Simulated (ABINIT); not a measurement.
An input for ABINIT 10.8.3 (WO3 (Pm-3m)):

```
acell 3*1.0 Angstrom
rprim 
  3.806204750000 0.000000000000 0.000000000000
  0.000000000000 3.806204750000 0.000000000000
  0.000000000000 0.000000000000 3.806204750000
ntypat 2
znucl 74 8
natom 4
typat 1 2 2 2
xred 
  0.000000000000 0.000000000000 0.000000000000
  0.000000000000 0.000000000000 0.500000000000
  0.000000000000 0.500000000000 0.000000000000
  0.500000000000 0.000000000000 0.000000000000
pp_dirpath "pseudos"
pseudos "W.upf, O.upf"
ecut 36
nspinor 2
iscf -2
irdden 1
kptopt 0
nkpt 26
kpt 
  0.00000000 0.00000000 0.00000000
  0.00000000 0.12500000 0.00000000
  0.00000000 0.25000000 0.00000000
  0.00000000 0.37500000 0.00000000
  0.00000000 0.50000000 0.00000000
  0.12500000 0.50000000 0.00000000
  0.25000000 0.50000000 0.00000000
  0.37500000 0.50000000 0.00000000
  0.50000000 0.50000000 0.00000000
  0.37500000 0.37500000 0.00000000
  0.25000000 0.25000000 0.00000000
  0.12500000 0.12500000 0.00000000
  0.00000000 0.00000000 0.00000000
  0.12500000 0.12500000 0.12500000
  0.25000000 0.25000000 0.25000000
  0.37500000 0.37500000 0.37500000
  0.50000000 0.50000000 0.50000000
  0.37500000 0.50000000 0.37500000
  0.25000000 0.50000000 0.25000000
  0.12500000 0.50000000 0.12500000
  0.00000000 0.50000000 0.00000000
  0.50000000 0.50000000 0.50000000
  0.50000000 0.50000000 0.37500000
  0.50000000 0.50000000 0.25000000
  0.50000000 0.50000000 0.12500000
  0.50000000 0.50000000 0.00000000
istwfk *1
nband 48
nbdbuf 6
tolwfr 1e-08
nstep 40
prtwf 0
prtvol 0
indata_prefix "in"
outdata_prefix "out"
tmpdata_prefix "tmp"
```

```sh
OMP_NUM_THREADS=1 mpirun -n 8 abinit run.abi > log
```

**Question.** How long will it take on 8 MPI ranks of Arm Neoverse V1, shared host, and how much memory?

It took 64 s; on shared hardware allow 32 s to 2.1 min. Peak host memory was 0.66 GiB.

[Paths, hosts, dates, memory and timing lines, banners, echoed tables and standing remarks are left out of the program output.]

[Logs are printed without paths, hosts, clocks, repeated set-up lines and the standing remarks that a program may print on its own settings, such as how far it seeks lower states.]

[Runs of the session that timed out or met a known fault of the program may be left out.]

[Hosts, paths, dates, database ids (printed as entryN), source tags and the programs' standing remarks are cut or masked in the printed files.]

[G0W0 gaps are taken among the corrected bands and points alone; a level outside them can change the order at an edge.]

[Where the unnamed code stands beside ABINIT at settings called matched, ABINIT's density can come from a denser mesh and the files from another edition; pairs whose starting gaps differed by over 0.03 eV were left out, so agreement reads better than it is.]
